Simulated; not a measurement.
# Br_O in Al2O3 (R-3c), charge 0

Aim: the structure, spin and electronic states of Br_O in Al2O3 (R-3c) with charge 0. The model is a cell of 80 host atoms with 1 O taken out and 1 Br put in.

Program: an electronic-structure code. Level of theory: plane-wave PAW DFT, PBEsol; relaxation and single points of a defect supercell. Results are calculated unless marked as measured.

### 1. Set-up

The cell holds 80 atoms: 32 Al, 47 O and 1 Br. Its edges and angles: a = 10.280 Å, b = 10.280 Å, c = 10.280 Å, α = 55.3°, β = 55.3°, γ = 55.3°. It derives from Al2O3 (space group R-3c). Nearest the centre at fractional (0.625, 0.278, 0.472): Br49 at 0.00 Å, Al41 at 1.86 Å, Al2 at 1.86 Å, Al54 at 1.97 Å, Al53 at 1.97 Å, O16 at 2.53 Å, O80 at 2.53 Å, O58 at 2.62 Å.

Screening for the image-charge correction: ε∞ = (3.30, 3.30, 3.26), ε0 = (9.72, 9.72, 11.81), computed on the host (DFPT, PBEsol).

The cell's shortest repeat is 9.5 Å.

Spin is on, and the cell's moment is fixed at 1 μB.

### 2. Relaxing the atoms, PBEsol

Random displacements of about 0.05 Å break the site symmetry at the start, so that the relaxation can reach a distorted minimum if there is one. Forces are taken at one point at (¼, ¼, ¼). The electron count is odd, so at least one spin is unpaired; this run locks the moment at 1 μB.

Contents of q0_M1.relax/input.yaml:

```yaml
crystal:
  lattice:
    - [4.77386743, 2.75619364, 8.67653806]
    - [-4.77386743, 2.75619364, 8.67653806]
    - [0.0, -5.51238729, 8.67653806]
  atoms:
    - { symbol: Al, position: [0.32396044, 0.32396044, 0.32396044] }
    - { symbol: Al, position: [0.42603956, 0.42603956, 0.42603956] }
    - { symbol: Al, position: [0.07396044, 0.07396044, 0.07396044] }
    - { symbol: Al, position: [0.17603956, 0.17603956, 0.17603956] }
    - { symbol: O, position: [0.22207012, 0.02792988, 0.375] }
    - { symbol: O, position: [0.47207012, 0.125, 0.27792988] }
    - { symbol: O, position: [0.02792988, 0.375, 0.22207012] }
    - { symbol: O, position: [0.375, 0.22207012, 0.02792988] }
    - { symbol: O, position: [0.125, 0.27792988, 0.47207012] }
    - { symbol: O, position: [0.27792988, 0.47207012, 0.125] }
    - { symbol: Al, position: [0.32396044, 0.32396044, 0.82396044] }
    - { symbol: Al, position: [0.42603956, 0.42603956, 0.92603956] }
    - { symbol: Al, position: [0.07396044, 0.07396044, 0.57396044] }
    - { symbol: Al, position: [0.17603956, 0.17603956, 0.67603956] }
    - { symbol: O, position: [0.22207012, 0.02792988, 0.875] }
    - { symbol: O, position: [0.47207012, 0.125, 0.77792988] }
    - { symbol: O, position: [0.02792988, 0.375, 0.72207012] }
    - { symbol: O, position: [0.375, 0.22207012, 0.52792988] }
    - { symbol: O, position: [0.125, 0.27792988, 0.97207012] }
    - { symbol: O, position: [0.27792988, 0.47207012, 0.625] }
    - { symbol: Al, position: [0.32396044, 0.82396044, 0.32396044] }
    - { symbol: Al, position: [0.42603956, 0.92603956, 0.42603956] }
    - { symbol: Al, position: [0.07396044, 0.57396044, 0.07396044] }
    - { symbol: Al, position: [0.17603956, 0.67603956, 0.17603956] }
    - { symbol: O, position: [0.22207012, 0.52792988, 0.375] }
    - { symbol: O, position: [0.47207012, 0.625, 0.27792988] }
    - { symbol: O, position: [0.02792988, 0.875, 0.22207012] }
    - { symbol: O, position: [0.375, 0.72207012, 0.02792988] }
    - { symbol: O, position: [0.125, 0.77792988, 0.47207012] }
    - { symbol: O, position: [0.27792988, 0.97207012, 0.125] }
    - { symbol: Al, position: [0.32396044, 0.82396044, 0.82396044] }
    - { symbol: Al, position: [0.42603956, 0.92603956, 0.92603956] }
    - { symbol: Al, position: [0.07396044, 0.57396044, 0.57396044] }
    - { symbol: Al, position: [0.17603956, 0.67603956, 0.67603956] }
    - { symbol: O, position: [0.22207012, 0.52792988, 0.875] }
    - { symbol: O, position: [0.47207012, 0.625, 0.77792988] }
    - { symbol: O, position: [0.02792988, 0.875, 0.72207012] }
    - { symbol: O, position: [0.375, 0.72207012, 0.52792988] }
    - { symbol: O, position: [0.125, 0.77792988, 0.97207012] }
    - { symbol: O, position: [0.27792988, 0.97207012, 0.625] }
    - { symbol: Al, position: [0.82396044, 0.32396044, 0.32396044] }
    - { symbol: Al, position: [0.92603956, 0.42603956, 0.42603956] }
    - { symbol: Al, position: [0.57396044, 0.07396044, 0.07396044] }
    - { symbol: Al, position: [0.67603956, 0.17603956, 0.17603956] }
    - { symbol: O, position: [0.72207012, 0.02792988, 0.375] }
    - { symbol: O, position: [0.97207012, 0.125, 0.27792988] }
    - { symbol: O, position: [0.52792988, 0.375, 0.22207012] }
    - { symbol: O, position: [0.875, 0.22207012, 0.02792988] }
    - { symbol: Br, position: [0.625, 0.27792988, 0.47207012] }
    - { symbol: O, position: [0.77792988, 0.47207012, 0.125] }
    - { symbol: Al, position: [0.82396044, 0.32396044, 0.82396044] }
    - { symbol: Al, position: [0.92603956, 0.42603956, 0.92603956] }
    - { symbol: Al, position: [0.57396044, 0.07396044, 0.57396044] }
    - { symbol: Al, position: [0.67603956, 0.17603956, 0.67603956] }
    - { symbol: O, position: [0.72207012, 0.02792988, 0.875] }
    - { symbol: O, position: [0.97207012, 0.125, 0.77792988] }
    - { symbol: O, position: [0.52792988, 0.375, 0.72207012] }
    - { symbol: O, position: [0.875, 0.22207012, 0.52792988] }
    - { symbol: O, position: [0.625, 0.27792988, 0.97207012] }
    - { symbol: O, position: [0.77792988, 0.47207012, 0.625] }
    - { symbol: Al, position: [0.82396044, 0.82396044, 0.32396044] }
    - { symbol: Al, position: [0.92603956, 0.92603956, 0.42603956] }
    - { symbol: Al, position: [0.57396044, 0.57396044, 0.07396044] }
    - { symbol: Al, position: [0.67603956, 0.67603956, 0.17603956] }
    - { symbol: O, position: [0.72207012, 0.52792988, 0.375] }
    - { symbol: O, position: [0.97207012, 0.625, 0.27792988] }
    - { symbol: O, position: [0.52792988, 0.875, 0.22207012] }
    - { symbol: O, position: [0.875, 0.72207012, 0.02792988] }
    - { symbol: O, position: [0.625, 0.77792988, 0.47207012] }
    - { symbol: O, position: [0.77792988, 0.97207012, 0.125] }
    - { symbol: Al, position: [0.82396044, 0.82396044, 0.82396044] }
    - { symbol: Al, position: [0.92603956, 0.92603956, 0.92603956] }
    - { symbol: Al, position: [0.57396044, 0.57396044, 0.57396044] }
    - { symbol: Al, position: [0.67603956, 0.67603956, 0.67603956] }
    - { symbol: O, position: [0.72207012, 0.52792988, 0.875] }
    - { symbol: O, position: [0.97207012, 0.625, 0.77792988] }
    - { symbol: O, position: [0.52792988, 0.875, 0.72207012] }
    - { symbol: O, position: [0.875, 0.72207012, 0.52792988] }
    - { symbol: O, position: [0.625, 0.77792988, 0.97207012] }
    - { symbol: O, position: [0.77792988, 0.97207012, 0.625] }
  host:
    repeats: [2, 2, 2]
    atoms:
      - { symbol: Al, position: [0.64792089, 0.64792089, 0.64792089] }
      - { symbol: Al, position: [0.85207911, 0.85207911, 0.85207911] }
      # ... 8 more atoms of the perfect host
basis:
  ecutwfc: 420
  xc_grid: 2
hamiltonian:
  xc: pbesol
kpoints:
  mp_grid: { grid: [1, 1, 1], shift: [0.25, 0.25, 0.25] }
magnetization:
  spin_polarized: true
  initial_magnetization: 1
  spin_locking: { lock_magnetization: hard }
scf:
  occupations: { method: fixed }
  max_iter: 100
output:
  forces: true
  charged_corrections:
    epsilon: [3.3, 3.3, 3.26]
    static_epsilon: [9.72, 9.72, 11.81]
    defect_position: [0.625, 0.278073, 0.471927]
relax:
  f_tol: 0.02
  max_steps: 80
  random_displacement: { amplitude: 0.05, seed: 6536 }
checkpoint:
  write: "../q0_M1.relax.run"
  compress: false
  write_wavefunctions: true
  write_every: 100000
```

Started as:

```bash
$ dft run input.yaml --threads 8 --pin off --max-ram 22609MiB --backend cpu --events-out ev --progress --plain --runs-dir out
```

Numbers of over 12 decimals in the logs are rounded to 6 here.

What it wrote:

```text
[... repeated set-up lines and file paths are left out, and long positions are rounded to six places ...]
Engine: dft, aarch64-unknown-linux-gnu
Pseudopotentials: kind: paw
Pseudopotential: Al, paw, valence charge 3, recommended cutoff 420 eV (normal), Al.paw
Pseudopotential: O, paw, valence charge 6, recommended cutoff 420 eV (normal), O.paw
Pseudopotential: Br, paw, valence charge 7, recommended cutoff 420 eV (normal), Br.paw
Functional definition: PBEsol
  exchange = pbesol_x
  correlation = pbesol_c
Crystal: 80 atoms, lattice volume = 684.980 Å³
Basis set: ecut = 420 eV, 13367 PW (Γ), exchange–correlation on 144×144×144 points (8 copies of the dense FFT grid, shifted against one another)
Bands: 273, of which v1, the nominal top of the filled ones, is band 193 counted from 1 (192 counted from 0)
Symmetry: 1 space group operations
k-points: 1
Non-local potential: Al, projectors of the file, l = 0: 2, l = 1: 2, l = 2: 1
Non-local potential: O, projectors of the file, l = 0: 2, l = 1: 2, l = 2: 1
Non-local potential: Br, projectors of the file, l = 0: 2, l = 1: 2, l = 2: 2
PAW form: soft (Blöchl's): semilocal exchange-correlation on the pseudo side does not see the compensation charge
PAW frozen core: Al, regenerated for the run's functional, and the local potential with it (the file was generated under x = pbe(κ = 0.804, μ = 0.219515), c = pbe(β = 0.066725))
PAW frozen core: O, regenerated for the run's functional, and the local potential with it (the file was generated under x = pbe(κ = 0.804, μ = 0.219515), c = pbe(β = 0.066725))
PAW frozen core: Br, regenerated for the run's functional, and the local potential with it (the file was generated under x = pbe(κ = 0.804, μ = 0.219515), c = pbe(β = 0.066725))
PAW one-centre angular grid: Al, 110 points (default); XC on 64 Gauss nodes
PAW one-centre angular grid: O, 110 points (default); XC on 64 Gauss nodes
PAW one-centre angular grid: Br, 110 points (default); XC on 64 Gauss nodes
Initial density: superposition of atomic densities (chi_scale 0.1, normalization cell, long waves kept (reshape's long-wave potential 0.28 eV rms))
Starting moments: Σ|m| = 1 μB on 80 of 80 sites
Initial wavefunctions: pseudopotential atomic-orbital guess
Functional: x = pbesol(κ = 0.804, μ = 0.123457), c = pbesol(β = 0.046)
SCF iter   1: F=—  HF=-46014.968510 eV  |F-HF|=—  |Δ(HF+E_count)|=         —  Δρ=5.73e-2 (↑5.67e-2 ↓5.73e-2)  dr2=8.66e1  dr2_m=2.59e-3  M=1.000 μB ∫|m|=1.000 μB  β_m=0.30  ethr=3.10e-3  ⟨swp⟩=6.0  Hψ=1702  notcnv=0  defer=152
preconditioner: auto → Resta (q_TF=auto, 2.478 Å⁻¹)  ε∞=3.3  [insulator: Δε(μ)=0.902 eV  Ē_g=18.271 eV  n_scr=174 (ndim 8)  ℏωp=27.8 eV  f_vac=0.000  ε∞_Penn≈3.3]
spin=Collinear: Resta preconditioning applied to the charge; magnetization (m = ρ↑ − ρ↓) channel mixes plain (no charge-response kernel on spin).
SCF iter   2: F=—  HF=-45995.057676 eV  |F-HF|=—  |Δ(HF+E_count)|=    1.99e1  Δρ=2.84e-2 (↑2.78e-2 ↓2.84e-2)  dr2=2.14e1  dr2_m=1.48e-3  M=1.000 μB ∫|m|=1.002 μB  β_m=0.43  ethr=3.10e-3  ⟨swp⟩=2.0  Hψ=932  notcnv=0  defer=152
SCF iter   3: F=—  HF=-45989.173620 eV  |F-HF|=—  |Δ(HF+E_count)|=    5.88e0  Δρ=1.26e-2 (↑1.24e-2 ↓1.26e-2)  dr2=2.11e0  dr2_m=3.61e-4  M=1.000 μB ∫|m|=1.010 μB  β_m=0.69  ethr=3.10e-3  ⟨swp⟩=2.0  Hψ=843  notcnv=0  defer=153
SCF iter   4: F=—  HF=-45988.749821 eV  |F-HF|=—  |Δ(HF+E_count)|=   4.24e-1  Δρ=9.95e-4 (↑9.95e-4 ↓9.88e-4)  dr2=1.85e-2  dr2_m=1.02e-5  M=1.000 μB ∫|m|=1.021 μB  β_m=0.77  ethr=5.47e-4  ⟨swp⟩=2.0  Hψ=691  notcnv=0  defer=157
SCF iter   5: F=—  HF=-45988.754446 eV  |F-HF|=—  |Δ(HF+E_count)|=   4.62e-3  Δρ=4.97e-4 (↑4.97e-4 ↓4.90e-4)  dr2=4.54e-3  dr2_m=1.70e-6  M=1.000 μB ∫|m|=1.021 μB  β_m=0.74  ethr=4.80e-6  ⟨swp⟩=2.5  Hψ=788  notcnv=0  defer=157
SCF iter   6: F=—  HF=-45988.754912 eV  |F-HF|=—  |Δ(HF+E_count)|=   4.67e-4  Δρ=1.94e-4 (↑1.94e-4 ↓1.92e-4)  dr2=7.40e-4  dr2_m=4.28e-7  M=1.000 μB ∫|m|=1.021 μB  β_m=0.74  ethr=1.18e-6  ⟨swp⟩=2.0  Hψ=893  notcnv=0  defer=157
SCF iter   7: F=—  HF=-45988.755033 eV  |F-HF|=—  |Δ(HF+E_count)|=   1.21e-4  Δρ=5.38e-5 (↑5.38e-5 ↓5.33e-5)  dr2=6.94e-5  dr2_m=6.22e-8  M=1.000 μB ∫|m|=1.021 μB  β_m=0.87  ethr=1.92e-7  ⟨swp⟩=2.0  Hψ=738  notcnv=0  defer=157
SCF iter   8: F=—  HF=-45988.755068 eV  |F-HF|=—  |Δ(HF+E_count)|=   3.55e-5  Δρ=2.69e-5 (↑2.69e-5 ↓2.65e-5)  dr2=1.48e-5  dr2_m=3.49e-9  M=1.000 μB ∫|m|=1.021 μB  β_m=0.73  ethr=2.60e-9  ⟨swp⟩=4.5  Hψ=1643  notcnv=0
SCF iter   9: F=-45988.755067 eV  HF=-45988.755067 eV  |F-HF|=2.63e-9  |Δ(HF+E_count)|=   1.75e-6  Δρ=3.91e-6 (↑3.91e-6 ↓3.88e-6)  dr2=3.21e-7  dr2_m=4.63e-10  M=1.000 μB ∫|m|=1.021 μB  ethr=2.60e-9  ⟨swp⟩=3.0  Hψ=1224  notcnv=0
SCF 1 converged in 9 iterations: F = -45988.755067 eV  dr2 = 3.21e-7
  greatest PAW one-centre occupation: 0.937 electrons in one spin orbital (limit 2), on the Br atom at site 48 (counted from 0), in its partial waves of l = 0
relax step   1: F+E_penalty+E_count = -45988.75506672 eV  Δ(F+E_penalty+E_count) = +0.000e0 eV  max|allowed force component| = 1.138e1 eV/Å  Δτ_max = 0.0000 Å  (9 SCF iters, dr2 threshold 1.00e-5 eV, accepted)
[... the SCF cycles and remarks between the steps are left out from here to the last step ...]
relax step   2: F+E_penalty+E_count = -45994.68011746 eV  Δ(F+E_penalty+E_count) = -5.925e0 eV  max|allowed force component| = 3.984e0 eV/Å  Δτ_max = 0.1948 Å  (6 SCF iters, dr2 threshold 1.00e-4 eV, accepted)
relax step   3: F+E_penalty+E_count = -45996.79466238 eV  Δ(F+E_penalty+E_count) = -2.115e0 eV  max|allowed force component| = 5.221e-1 eV/Å  Δτ_max = 0.2000 Å  (5 SCF iters, dr2 threshold 1.00e-4 eV, accepted)
relax step   4: F+E_penalty+E_count = -45996.84340064 eV  Δ(F+E_penalty+E_count) = -4.874e-2 eV  max|allowed force component| = 8.995e-2 eV/Å  Δτ_max = 0.0372 Å  (5 SCF iters, dr2 threshold 1.70e-5 eV, accepted)
relax step   5: F+E_penalty+E_count = -45996.84630658 eV  Δ(F+E_penalty+E_count) = -2.906e-3 eV  max|allowed force component| = 8.573e-3 eV/Å  Δτ_max = 0.0059 Å  (5 SCF iters, dr2 threshold 5.06e-7 eV, accepted)
iter 1 solved again at ethr=4.57e-11 eV; its pass at ethr=3.10e-3 eV (dr2=1.76e-7 eV) is discarded
SCF iter   1: F=—  HF=-45996.846307 eV  |F-HF|=—  |Δ(HF+E_count)|=         —  Δρ=3.18e-6 (↑3.18e-6 ↓3.01e-6)  dr2=1.75e-7  dr2_m=3.25e-10  M=1.000 μB ∫|m|=1.021 μB  β_m=0.30  ethr=4.57e-11  ⟨swp⟩=1.0  Hψ=1242  notcnv=0  defer=150
SCF iter   2: F=-45996.846307 eV  HF=-45996.846307 eV  |F-HF|=1.41e-8  |Δ(HF+E_count)|=   3.03e-8  Δρ=1.63e-6 (↑1.63e-6 ↓1.56e-6)  dr2=4.49e-8  dr2_m=1.93e-10  M=1.000 μB ∫|m|=1.021 μB  ethr=2.60e-11  ⟨swp⟩=2.0  Hψ=1337  notcnv=0
SCF 6 converged in 2 iterations: F = -45996.846307 eV  dr2 = 4.49e-8
relax step   6: F+E_penalty+E_count = -45996.84630665 eV  Δ(F+E_penalty+E_count) = -7.261e-8 eV  max|allowed force component| = 8.579e-3 eV/Å  Δτ_max = 0.0000 Å  (2 SCF iters, accepted)
NSCF: frozen V_eff on 1 k-points
the band table was solved once a step of the walk had ended and its energy, with any forces and stress, was formed, with the checks that follow a solve (2873 applications of the Hamiltonian). They found nothing against the state; [...]
SCF converged after 2 iterations
Magnetization: 1.0000 μB (193.0000 up, 192.0000 down)
Absolute magnetization: 1.0209 μB (∫|ρ↑−ρ↓|, with the PAW one-centre terms)
Spin contamination: 0.0001 ħ² per cell (⟨S²⟩ above its minimum at these occupations)
Per-site moments (μB) at R_I (Å): [(0.00449285, 0.756018), (0.00291149, 0.722523), (0.0038375, 0.764700), [... 77 left out ...]
Free energy (F): -45996.846307 eV
Harris-Foulkes:  -45996.846307 eV  (|F-HF|=1.41e-8)
Internal energy: -45996.846307 eV  (E = F + TS)
E sigma→0 (E₀):  -45996.846307 eV
Fermi energy:    14.117811 (↑ 14.117811, ↓ 8.037939) eV
--- Per-component energies (eV) ---
  E_band       = 567.913116
  E_kinetic    = 9422.206269
  E_local      = -15587.456741  (includes V_loc(G=0)·N_el)
  E_nonlocal   = 2644.247833
  E_hartree    = 5750.613724
  E_xc         = -5049.676738
  E_vxc        = -5569.197964  (∫ρ·V_xc dr)
  E_paw        = -23947.555513  (= ΣΔE_a)
  E_vpaw       = -1843.236683  (= ΣTr[D̂ρ^β])
  E_aug_tail   = 0.118429  (compensation charges beyond the density's cutoff)
  E_ewald      = -19231.706821
  E_core_change = 2.363251  (= ΣΔE_core)
  E_smearing   = -0.000000  (= −TS)
  E_closure    = 0.000000  (closes the sum)
  Σ components = -45996.846307   (vs F -45996.846307, Δ=0.00e0)
--- Forces (eV/Å), atoms counted from 1 ---
  atom   1  Al    -0.00090814     0.00107613    -0.00361278
  atom   2  Al    -0.00857898    -0.00151143    -0.00221821
  [... 13 atoms left out ...]
  atom  16  O     -0.00060749     0.00315935     0.00060503
  [... 1 atom left out ...]
  atom  18  O     -0.00194027     0.00273369     0.00140819
  [... 22 atoms left out ...]
  atom  41  Al     0.00512512     0.00781023     0.00061329
  [... 7 atoms left out ...]
  atom  49  Br    -0.00045968     0.00490479    -0.00134057
  [... 3 atoms left out ...]
  atom  53  Al     0.00255118    -0.00396626    -0.00120020
  atom  54  Al     0.00225189    -0.00370219     0.00608855
  [... 3 atoms left out ...]
  atom  58  O     -0.00173951     0.00209536    -0.00129211
  [... 6 atoms left out ...]
  atom  65  O      0.00163965     0.00038544    -0.00503534
  [... 14 atoms left out ...]
  atom  80  O     -0.00205210     0.00164222    -0.00242764
  max |Σ_I F_I| component: 1.12e-5 eV/Å
--- Band table (eV) ---
  k-point 0 ↑: bands = ["-11.3381", "-10.8212", "-10.4559", "-10.3734", [... 265 left out ...] "20.7102", "20.7798", "20.7863", "20.8539"]
  k-point 0 ↓: bands = ["-11.3217", "-10.8051", "-10.4398", "-10.3580", [... 265 left out ...] "20.7496", "20.8220", "20.8269", "20.8945"]
--- Relaxed structure (6 steps of the walk, 6 accepted, 0 SCFs on fresh bases) ---
  F+E_penalty+E_count = -45996.84630665 eV   max|allowed force component| = 8.579e-3 eV/Å
  atoms:
    - { symbol: Al, position: [0.320800, 0.319439, 0.321461] }
    - { symbol: Al, position: [0.381292, 0.459644, 0.415293] }
    [... 13 atoms left out ...]
    - { symbol: O, position: [0.472135, 0.120591, 0.779389] }
    [... 1 atom left out ...]
    - { symbol: O, position: [0.367825, 0.223805, 0.527618] }
    [... 22 atoms left out ...]
    - { symbol: Al, position: [0.868156, 0.334711, 0.290423] }
    [... 7 atoms left out ...]
    - { symbol: Br, position: [0.624705, 0.296210, 0.453852] }
    [... 3 atoms left out ...]
    - { symbol: Al, position: [0.561231, 0.056415, 0.585641] }
    - { symbol: Al, position: [0.688181, 0.164334, 0.693627] }
    [... 3 atoms left out ...]
    - { symbol: O, position: [0.881616, 0.222410, 0.526215] }
    [... 6 atoms left out ...]
    - { symbol: O, position: [0.732974, 0.530153, 0.367999] }
    [... 14 atoms left out ...]
    - { symbol: O, position: [0.777331, 0.970647, 0.629426] }
```

It took 63 s on 8 threads of Arm Neoverse V2, shared host; peak memory 2.3 GiB; 7 min of CPU time.

The steps of the relaxation:

| step | energy less that of the first step (eV) | largest force component (eV/Å) |
| --- | --- | --- |
| 1 | 0.0000 | 11.3754 |
| 2 | -5.9251 | 3.9840 |
| 3 | -8.0396 | 0.5221 |
| 4 | -8.0883 | 0.0899 |
| 5 | -8.0912 | 0.0086 |
| 6 | -8.0912 | 0.0086 |

The atoms that moved most (Å, from the sites as typed, ahead of the random displacement, the mean shift of all atoms taken out):

| atom | dx | dy | dz | length |
| --- | --- | --- | --- | --- |
| Al2 | -0.374 | 0.032 | -0.188 | 0.420 |
| Al41 | 0.159 | 0.340 | 0.188 | 0.420 |
| Al53 | 0.023 | -0.144 | -0.159 | 0.216 |
| Al54 | 0.113 | -0.092 | 0.159 | 0.216 |
| O25 | -0.147 | -0.063 | -0.100 | 0.188 |
| O7 | 0.128 | 0.096 | 0.100 | 0.188 |
| Br49 | -0.089 | 0.154 | 0.000 | 0.178 |
| Al33 | -0.102 | -0.072 | -0.017 | 0.126 |

The largest force component ends at 0.0086 eV/Å, within the tolerance of 0.02 eV/Å. The energy fell by 8.09 eV, counted from the randomly displaced start.

Neighbours of Br49 at the end:

| atom | distance (Å) |
| --- | --- |
| Al2 | 2.198 |
| Al41 | 2.198 |
| Al54 | 2.316 |
| Al53 | 2.316 |
| O16 | 2.701 |
| O80 | 2.702 |
| O47 | 2.704 |
| O65 | 2.704 |
| O58 | 2.723 |
| O18 | 2.724 |

[end of part 1 of 2]

[Logs are printed without paths, hosts, clocks, repeated set-up lines and the standing remarks that a program may print on its own settings, such as how far it seeks lower states.]

[Hosts, paths, dates, database ids (printed as entryN), source tags and the programs' standing remarks are cut or masked in the printed files.]

[A defect's name tells the site on which it was built; relaxed atoms can leave that site.]

[For some hosts the program warned that the k-mesh of the response run may be too coarse for force constants and the static dielectric constant; such warnings are not shown here.]
